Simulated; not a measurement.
# Preparing Li2Si2O5 (Ccc2) as a host crystal, part 2 of 3

Aim: the runs on the perfect crystal Li2Si2O5 (Ccc2) that a defect calculation needs first.

Plane-wave PAW DFT, LDA; relaxation of the host's cell and atoms (the session's first sound run).

So far: The structure; Host cell relaxation; Primitive cell on a dense mesh.

### 4. Self-consistent run

This step: plane-wave PAW DFT, LDA; single point of the defect-free supercell, a test of its k-points.

System of this step: Li2Si2O5 (Ccc2). The cell holds 72 atoms: 16 Li, 16 Si and 40 O. Its edges and angles: a = 9.450 Å, b = 11.469 Å, c = 7.798 Å, α = 111.6°, β = 90.0°, γ = 90.0°.

pristine.sampling/input.yaml

```yaml
crystal:
  lattice:
    - [0.0, 0.0, 9.4501127542]
    - [-11.4688071595, 0.0, 0.0]
    - [2.8672017899, -7.2513200368, 0.0]
  atoms:
    - { symbol: Li, position: [0.2022969629, 0.0473359356, 0.886336989] }
    - { symbol: Li, position: [0.4522969629, 0.1041674411, 0.113663011] }
    - { symbol: Li, position: [0.4522969629, 0.3958325589, 0.886336989] }
    - { symbol: Li, position: [0.2022969629, 0.4526640644, 0.113663011] }
    - { symbol: Si, position: [0.4527658838, 0.0980383698, 0.7057411357] }
    - { symbol: Si, position: [0.4527658838, 0.4019616302, 0.2942588643] }
    - { symbol: Si, position: [0.2027658837, 0.2548321981, 0.7057411357] }
    - { symbol: Si, position: [0.2027658837, 0.2451678019, 0.2942588643] }
    - { symbol: O, position: [0.2522161072, 0.3815550008, 0.8595060241] }
    - { symbol: O, position: [0.0022161072, 0.4518019888, 0.1404939759] }
    - { symbol: O, position: [0.2328221634, 0.25, 0.5] }
    - { symbol: O, position: [0.2522161072, 0.1184449992, 0.1404939759] }
    - { symbol: O, position: [0.4828221634, 0.0, 0.5] }
    - { symbol: O, position: [0.0331436344, 0.2693377124, 0.2726119589] }
    - { symbol: O, position: [0.2831436344, 0.133031733, 0.7273880411] }
    - { symbol: O, position: [0.2831436344, 0.366968267, 0.2726119589] }
    - { symbol: O, position: [0.0331436344, 0.2306622876, 0.7273880411] }
    - { symbol: O, position: [0.0022161072, 0.0481980112, 0.8595060241] }
    - { symbol: Li, position: [0.2022969629, 0.5473359356, 0.886336989] }
    - { symbol: Li, position: [0.4522969629, 0.6041674411, 0.113663011] }
    - { symbol: Li, position: [0.4522969629, 0.8958325589, 0.886336989] }
    - { symbol: Li, position: [0.2022969629, 0.9526640644, 0.113663011] }
    - { symbol: Si, position: [0.4527658838, 0.5980383698, 0.7057411357] }
    - { symbol: Si, position: [0.4527658838, 0.9019616302, 0.2942588643] }
    - { symbol: Si, position: [0.2027658837, 0.7548321981, 0.7057411357] }
    - { symbol: Si, position: [0.2027658837, 0.7451678019, 0.2942588643] }
    - { symbol: O, position: [0.2522161072, 0.8815550008, 0.8595060241] }
    - { symbol: O, position: [0.0022161072, 0.9518019888, 0.1404939759] }
    - { symbol: O, position: [0.2328221634, 0.75, 0.5] }
    - { symbol: O, position: [0.2522161072, 0.6184449992, 0.1404939759] }
    - { symbol: O, position: [0.4828221634, 0.5, 0.5] }
    - { symbol: O, position: [0.0331436344, 0.7693377124, 0.2726119589] }
    - { symbol: O, position: [0.2831436344, 0.633031733, 0.7273880411] }
    - { symbol: O, position: [0.2831436344, 0.866968267, 0.2726119589] }
    - { symbol: O, position: [0.0331436344, 0.7306622876, 0.7273880411] }
    - { symbol: O, position: [0.0022161072, 0.5481980112, 0.8595060241] }
    - { symbol: Li, position: [0.7022969629, 0.0473359356, 0.886336989] }
    - { symbol: Li, position: [0.9522969629, 0.1041674411, 0.113663011] }
    - { symbol: Li, position: [0.9522969629, 0.3958325589, 0.886336989] }
    - { symbol: Li, position: [0.7022969629, 0.4526640644, 0.113663011] }
    - { symbol: Si, position: [0.9527658838, 0.0980383698, 0.7057411357] }
    - { symbol: Si, position: [0.9527658838, 0.4019616302, 0.2942588643] }
    - { symbol: Si, position: [0.7027658837, 0.2548321981, 0.7057411357] }
    - { symbol: Si, position: [0.7027658837, 0.2451678019, 0.2942588643] }
    - { symbol: O, position: [0.7522161072, 0.3815550008, 0.8595060241] }
    - { symbol: O, position: [0.5022161072, 0.4518019888, 0.1404939759] }
    - { symbol: O, position: [0.7328221635, 0.25, 0.5] }
    - { symbol: O, position: [0.7522161072, 0.1184449992, 0.1404939759] }
    - { symbol: O, position: [0.9828221634, 0.0, 0.5] }
    - { symbol: O, position: [0.5331436344, 0.2693377124, 0.2726119589] }
    - { symbol: O, position: [0.7831436344, 0.133031733, 0.7273880411] }
    - { symbol: O, position: [0.7831436344, 0.366968267, 0.2726119589] }
    - { symbol: O, position: [0.5331436344, 0.2306622876, 0.7273880411] }
    - { symbol: O, position: [0.5022161072, 0.0481980112, 0.8595060241] }
    - { symbol: Li, position: [0.7022969629, 0.5473359356, 0.886336989] }
    - { symbol: Li, position: [0.9522969629, 0.6041674411, 0.113663011] }
    - { symbol: Li, position: [0.9522969629, 0.8958325589, 0.886336989] }
    - { symbol: Li, position: [0.7022969629, 0.9526640644, 0.113663011] }
    - { symbol: Si, position: [0.9527658838, 0.5980383698, 0.7057411357] }
    - { symbol: Si, position: [0.9527658838, 0.9019616302, 0.2942588643] }
    - { symbol: Si, position: [0.7027658837, 0.7548321981, 0.7057411357] }
    - { symbol: Si, position: [0.7027658837, 0.7451678019, 0.2942588643] }
    - { symbol: O, position: [0.7522161072, 0.8815550008, 0.8595060241] }
    - { symbol: O, position: [0.5022161072, 0.9518019888, 0.1404939759] }
    - { symbol: O, position: [0.7328221635, 0.75, 0.5] }
    - { symbol: O, position: [0.7522161072, 0.6184449992, 0.1404939759] }
    - { symbol: O, position: [0.9828221634, 0.5, 0.5] }
    - { symbol: O, position: [0.5331436344, 0.7693377124, 0.2726119589] }
    - { symbol: O, position: [0.7831436344, 0.633031733, 0.7273880411] }
    - { symbol: O, position: [0.7831436344, 0.866968267, 0.2726119589] }
    - { symbol: O, position: [0.5331436344, 0.7306622876, 0.7273880411] }
    - { symbol: O, position: [0.5022161072, 0.5481980112, 0.8595060241] }
basis:
  ecutwfc: 420
  xc_grid: 2
hamiltonian:
  xc: lda
kpoints:
  mp_grid: { grid: [1, 1, 1] }
scf:
  occupations: { method: fermi_dirac, width: 0.01 }
  max_iter: 80
```

On the command line:

```console
$ dft run input.yaml --threads 4 --pin off --max-ram 7536MiB --backend cpu --events-out ev --progress --plain --runs-dir out
```

Numbers of over 12 decimals in the logs are rounded to 6 here.

What it wrote:

```text
[...]
Crystal: 72 atoms, lattice volume = 785.909 Å³
Basis set: ecut = 420 eV, 15371 PW (Γ), exchange–correlation on 128×160×108 points (8 copies of the dense FFT grid, shifted against one another)
Bands: 248, of which v1, the nominal top of the filled ones, is band 176 counted from 1 (175 counted from 0)
Symmetry: 8 space group operations
[...]
k-points: 1
[...]
SCF iter   1: F=—  HF=-35270.135783 eV  |F-HF|=—  |Δ(HF+E_count)|=         —  Δρ=1.40e-2  dr2=1.35e0  ethr=1.77e-3  ⟨swp⟩=6.0  Hψ=1106  notcnv=0  defer=26
[...]
SCF iter   8: F=-35269.665490 eV  HF=-35269.665490 eV  |F-HF|=2.11e-7  |Δ(HF+E_count)|=   7.93e-8  Δρ=6.90e-6  dr2=2.82e-7  ethr=2.23e-10  ⟨swp⟩=3.0  Hψ=497  notcnv=0
SCF 1 converged in 8 iterations: F = -35269.665490 eV  dr2 = 2.82e-7
[...]
SCF converged after 8 iterations
Free energy (F): -35269.665490 eV
[...]
Internal energy: -35269.665490 eV  (E = F + TS)
E sigma→0 (E₀):  -35269.665490 eV
Fermi energy:    5.286814 eV
[...]
```

Run time: 2.9 s. Hardware: 4 threads of Intel Xeon Platinum 8488C (Sapphire Rapids), shared host; peak memory 0.86 GiB.

Numbers from this step:

```yaml
energy_over_dense_mesh: 0.002229 eV/atom
```

### 5. Defect free supercell relaxed from its symmetric sites

This cell, the one that will hold the defects, is built from the relaxed host. Its coarser k-points can move the atoms a little, so it is relaxed from the symmetric sites, as the reference for the test of stability.

This step: plane-wave PAW DFT, LDA; relaxation of the defect-free supercell from its symmetric sites.

pristine.symmetric/input.yaml, as its differences from pristine.sampling/input.yaml of step 4:

```diff
@@ -88 +88,12 @@
   max_iter: 80
+output:
+  forces: true
+relax:
+  f_tol: 0.01
+  max_steps: 60
+  escape_saddle: false
+checkpoint:
+  write: "../pristine.symmetric.run"
+  compress: false
+  write_wavefunctions: false
+  write_every: 100000
```

What it wrote:

```text
[...]
Crystal: 72 atoms, lattice volume = 785.909 Å³
Basis set: ecut = 420 eV, 15371 PW (Γ), exchange–correlation on 128×160×108 points (8 copies of the dense FFT grid, shifted against one another)
Bands: 248, of which v1, the nominal top of the filled ones, is band 176 counted from 1 (175 counted from 0)
Symmetry: 8 space group operations
[...]
k-points: 1
[...]
SCF iter   1: F=—  HF=-35270.135784 eV  |F-HF|=—  |Δ(HF+E_count)|=         —  Δρ=1.40e-2  dr2=1.35e0  ethr=1.77e-3  ⟨swp⟩=6.0  Hψ=1106  notcnv=0  defer=26
[...]
SCF iter   7: F=-35269.665490 eV  HF=-35269.665490 eV  |F-HF|=3.17e-7  |Δ(HF+E_count)|=   6.91e-6  Δρ=1.08e-5  dr2=8.43e-7  ethr=7.10e-10  ⟨swp⟩=4.0  Hψ=700  notcnv=0
SCF 1 converged in 7 iterations: F = -35269.665490 eV  dr2 = 8.43e-7
[...]
relax step   1: F+E_penalty+E_count = -35269.66548964 eV  Δ(F+E_penalty+E_count) = +0.000e0 eV  max|allowed force component| = 7.074e-2 eV/Å  Δτ_max = 0.0000 Å  (7 SCF iters, dr2 threshold 2.50e-6 eV, accepted)
[...]
relax step   2: F+E_penalty+E_count = -35269.66695445 eV  Δ(F+E_penalty+E_count) = -1.465e-3 eV  max|allowed force component| = 4.707e-2 eV/Å  Δτ_max = 0.0034 Å  (5 SCF iters, dr2 threshold 3.13e-7 eV, accepted)
relax step   3: F+E_penalty+E_count = -35269.66905649 eV  Δ(F+E_penalty+E_count) = -2.102e-3 eV  max|allowed force component| = 1.569e-2 eV/Å  Δτ_max = 0.0105 Å  (6 SCF iters, dr2 threshold 1.38e-7 eV, accepted)
relax step   4: F+E_penalty+E_count = -35269.66921927 eV  Δ(F+E_penalty+E_count) = -1.628e-4 eV  max|allowed force component| = 1.194e-2 eV/Å  Δτ_max = 0.0021 Å  (5 SCF iters, accepted)
SCF iter   1: F=—  HF=-35269.668487 eV  |F-HF|=—  |Δ(HF+E_count)|=         —  Δρ=1.29e-4  dr2=9.63e-5  ethr=2.87e-7  ⟨swp⟩=2.0  Hψ=460  notcnv=0  defer=66
[...]
SCF iter   5: F=-35269.669364 eV  HF=-35269.669364 eV  |F-HF|=1.75e-8  |Δ(HF+E_count)|=   1.20e-8  Δρ=2.05e-6  dr2=2.66e-8  ethr=2.84e-11  ⟨swp⟩=4.0  Hψ=650  notcnv=0
SCF 5 converged in 5 iterations: F = -35269.669364 eV  dr2 = 2.66e-8
relax step   5: F+E_penalty+E_count = -35269.66936365 eV  Δ(F+E_penalty+E_count) = -1.444e-4 eV  max|allowed force component| = 6.879e-3 eV/Å  Δτ_max = 0.0019 Å  (5 SCF iters, accepted)
SCF converged after 5 iterations
Free energy (F): -35269.669364 eV
[...]
Internal energy: -35269.669364 eV  (E = F + TS)
E sigma→0 (E₀):  -35269.669364 eV
Fermi energy:    5.286960 eV
[...]
--- Forces (eV/Å), atoms counted from 1 ---
  atom   1  Li    -0.00139896    -0.00058747    -0.00057183
  atom   2  Li    -0.00254983     0.00021285     0.00090285
  atom   3  Li     0.00254983    -0.00021285     0.00090285
  atom   4  Li     0.00139896     0.00058747    -0.00057183
  atom   5  Si    -0.00422840     0.00157697     0.00308149
  atom   6  Si     0.00422840    -0.00157697     0.00308149
  atom   7  Si     0.00131919     0.00055132    -0.00370823
  atom   8  Si    -0.00131919    -0.00055132    -0.00370823
  atom   9  O     -0.00020787    -0.00147538     0.00041951
  atom  10  O     -0.00513619     0.00249765     0.00008194
  atom  11  O      0.00000000    -0.00000000     0.00687857
  atom  12  O      0.00020787     0.00147538     0.00041951
  atom  13  O     -0.00000000     0.00000000    -0.00476850
  atom  14  O      0.00032200    -0.00027547    -0.00079241
  atom  15  O     -0.00109959    -0.00283146    -0.00046875
  atom  16  O      0.00109959     0.00283146    -0.00046875
  atom  17  O     -0.00032200     0.00027547    -0.00079241
  atom  18  O      0.00513619    -0.00249765     0.00008194
  atom  19  Li    -0.00139896    -0.00058747    -0.00057183
  atom  20  Li    -0.00254983     0.00021285     0.00090285
  atom  21  Li     0.00254983    -0.00021285     0.00090285
  atom  22  Li     0.00139896     0.00058747    -0.00057183
  atom  23  Si    -0.00422840     0.00157697     0.00308149
  atom  24  Si     0.00422840    -0.00157697     0.00308149
  atom  25  Si     0.00131919     0.00055132    -0.00370823
  atom  26  Si    -0.00131919    -0.00055132    -0.00370823
  atom  27  O     -0.00020787    -0.00147538     0.00041951
  atom  28  O     -0.00513619     0.00249765     0.00008194
  atom  29  O      0.00000000    -0.00000000     0.00687857
  atom  30  O      0.00020787     0.00147538     0.00041951
  atom  31  O     -0.00000000     0.00000000    -0.00476850
  atom  32  O      0.00032200    -0.00027547    -0.00079241
  atom  33  O     -0.00109959    -0.00283146    -0.00046875
  atom  34  O      0.00109959     0.00283146    -0.00046875
  atom  35  O     -0.00032200     0.00027547    -0.00079241
  atom  36  O      0.00513619    -0.00249765     0.00008194
  atom  37  Li    -0.00139896    -0.00058747    -0.00057183
  atom  38  Li    -0.00254983     0.00021285     0.00090285
  atom  39  Li     0.00254983    -0.00021285     0.00090285
  atom  40  Li     0.00139896     0.00058747    -0.00057183
[...]
atom  61  Si     0.00131919     0.00055132    -0.00370823
  atom  62  Si    -0.00131919    -0.00055132    -0.00370823
  atom  63  O     -0.00020787    -0.00147538     0.00041951
  atom  64  O     -0.00513619     0.00249765     0.00008194
  atom  65  O      0.00000000    -0.00000000     0.00687857
  atom  66  O      0.00020787     0.00147538     0.00041951
  atom  67  O     -0.00000000     0.00000000    -0.00476850
  atom  68  O      0.00032200    -0.00027547    -0.00079241
  atom  69  O     -0.00109959    -0.00283146    -0.00046875
  atom  70  O      0.00109959     0.00283146    -0.00046875
  atom  71  O     -0.00032200     0.00027547    -0.00079241
  atom  72  O      0.00513619    -0.00249765     0.00008194
  max |Σ_I F_I| component: 3.26e-6 eV/Å
--- Relaxed structure (5 steps of the walk, 5 accepted, 0 SCFs on fresh bases) ---
  F+E_penalty+E_count = -35269.66936365 eV   max|allowed force component| = 6.879e-3 eV/Å
  atoms:
    - { symbol: Li, position: [0.202329, 0.047778, 0.886744] }
    - { symbol: Li, position: [0.452258, 0.103942, 0.114209] }
    - { symbol: Li, position: [0.452258, 0.396058, 0.885791] }
    - { symbol: Li, position: [0.202329, 0.452222, 0.113256] }
    - { symbol: Si, position: [0.452733, 0.098369, 0.705776] }
    - { symbol: Si, position: [0.452733, 0.401631, 0.294224] }
    - { symbol: Si, position: [0.202856, 0.254986, 0.705627] }
    - { symbol: Si, position: [0.202856, 0.245014, 0.294373] }
    - { symbol: O, position: [0.252113, 0.381850, 0.859199] }
    - { symbol: O, position: [0.002381, 0.450430, 0.139531] }
    - { symbol: O, position: [0.233413, 0.25, 0.5] }
    - { symbol: O, position: [0.252113, 0.118150, 0.140801] }
    - { symbol: O, position: [0.482012, 2.7755575615628914e-17, 0.5] }
    - { symbol: O, position: [0.033171, 0.269227, 0.273606] }
    - { symbol: O, position: [0.283114, 0.133249, 0.727611] }
    - { symbol: O, position: [0.283114, 0.366751, 0.272389] }
    - { symbol: O, position: [0.033171, 0.230773, 0.726394] }
    - { symbol: O, position: [0.002381, 0.049570, 0.860469] }
    - { symbol: Li, position: [0.202329, 0.547778, 0.886744] }
    - { symbol: Li, position: [0.452258, 0.603942, 0.114209] }
    - { symbol: Li, position: [0.452258, 0.896058, 0.885791] }
    - { symbol: Li, position: [0.202329, 0.952222, 0.113256] }
    - { symbol: Si, position: [0.452733, 0.598369, 0.705776] }
    - { symbol: Si, position: [0.452733, 0.901631, 0.294224] }
    - { symbol: Si, position: [0.202856, 0.754986, 0.705627] }
    - { symbol: Si, position: [0.202856, 0.745014, 0.294373] }
    - { symbol: O, position: [0.252113, 0.881850, 0.859199] }
    - { symbol: O, position: [0.002381, 0.950430, 0.139531] }
    - { symbol: O, position: [0.233413, 0.750000, 0.5] }
    - { symbol: O, position: [0.252113, 0.618150, 0.140801] }
    - { symbol: O, position: [0.482012, 0.500000, 0.5] }
    - { symbol: O, position: [0.033171, 0.769227, 0.273606] }
    - { symbol: O, position: [0.283114, 0.633249, 0.727611] }
    - { symbol: O, position: [0.283114, 0.866751, 0.272389] }
    - { symbol: O, position: [0.033171, 0.730773, 0.726394] }
    - { symbol: O, position: [0.002381, 0.549570, 0.860469] }
    - { symbol: Li, position: [0.702329, 0.047778, 0.886744] }
    - { symbol: Li, position: [0.952258, 0.103942, 0.114209] }
    - { symbol: Li, position: [0.952258, 0.396058, 0.885791] }
    - { symbol: Li, position: [0.702329, 0.452222, 0.113256] }
    - { symbol: Si, position: [0.952733, 0.098369, 0.705776] }
    - { symbol: Si, position: [0.952733, 0.401631, 0.294224] }
    - { symbol: Si, position: [0.702856, 0.254986, 0.705627] }
    - { symbol: Si, position: [0.702856, 0.245014, 0.294373] }
    - { symbol: O, position: [0.752113, 0.381850, 0.859199] }
    - { symbol: O, position: [0.502381, 0.450430, 0.139531] }
    - { symbol: O, position: [0.733413, 0.25, 0.5] }
    - { symbol: O, position: [0.752113, 0.118150, 0.140801] }
    - { symbol: O, position: [0.982012, 2.7755575615628914e-17, 0.5] }
    - { symbol: O, position: [0.533171, 0.269227, 0.273606] }
    - { symbol: O, position: [0.783114, 0.133249, 0.727611] }
    - { symbol: O, position: [0.783114, 0.366751, 0.272389] }
    - { symbol: O, position: [0.533171, 0.230773, 0.726394] }
    - { symbol: O, position: [0.502381, 0.049570, 0.860469] }
    - { symbol: Li, position: [0.702329, 0.547778, 0.886744] }
    - { symbol: Li, position: [0.952258, 0.603942, 0.114209] }
    - { symbol: Li, position: [0.952258, 0.896058, 0.885791] }
    - { symbol: Li, position: [0.702329, 0.952222, 0.113256] }
    - { symbol: Si, position: [0.952733, 0.598369, 0.705776] }
    - { symbol: Si, position: [0.952733, 0.901631, 0.294224] }
    - { symbol: Si, position: [0.702856, 0.754986, 0.705627] }
    - { symbol: Si, position: [0.702856, 0.745014, 0.294373] }
    - { symbol: O, position: [0.752113, 0.881850, 0.859199] }
    - { symbol: O, position: [0.502381, 0.950430, 0.139531] }
    - { symbol: O, position: [0.733413, 0.750000, 0.5] }
    - { symbol: O, position: [0.752113, 0.618150, 0.140801] }
    - { symbol: O, position: [0.982012, 0.500000, 0.5] }
    - { symbol: O, position: [0.533171, 0.769227, 0.273606] }
    - { symbol: O, position: [0.783114, 0.633249, 0.727611] }
    - { symbol: O, position: [0.783114, 0.866751, 0.272389] }
    - { symbol: O, position: [0.533171, 0.730773, 0.726394] }
    - { symbol: O, position: [0.502381, 0.549570, 0.860469] }
```

Elapsed: 12 s, on 4 threads; peak memory 0.89 GiB; 40 s of CPU time.

Step by step:

| step | energy less that of the first step (eV) | largest force component (eV/Å) |
| --- | --- | --- |
| 1 | 0.0000 | 0.0707 |
| 2 | -0.0015 | 0.0471 |
| 3 | -0.0036 | 0.0157 |
| 4 | -0.0037 | 0.0119 |
| 5 | -0.0039 | 0.0069 |

Forces are held to the 8 operations that the run works with; a distortion that breaks them can't arise in this run.

The atoms that moved most (Å):

| atom | dx | dy | dz | length |
| --- | --- | --- | --- | --- |
| O64 | 0.013 | 0.007 | 0.002 | 0.015 |
| O72 | -0.013 | -0.007 | 0.002 | 0.015 |
| O28 | 0.013 | 0.007 | 0.002 | 0.015 |
| O36 | -0.013 | -0.007 | 0.002 | 0.015 |
| O54 | -0.013 | -0.007 | 0.002 | 0.015 |
| O18 | -0.013 | -0.007 | 0.002 | 0.015 |
| O46 | 0.013 | 0.007 | 0.002 | 0.015 |
| O10 | 0.013 | 0.007 | 0.002 | 0.015 |

(Part 2 of 3 ends here.)

[Logs are printed without paths, hosts, clocks, repeated set-up lines and the standing remarks that a program may print on its own settings, such as how far it seeks lower states.]

[Hosts, paths, dates, database ids (printed as entryN), source tags and the programs' standing remarks are cut or masked in the printed files.]

[Runs of the host that timed out are not shown.]

[For some hosts the program warned that the k-mesh of the response run may be too coarse for force constants and the static dielectric constant; such warnings are not always shown.]
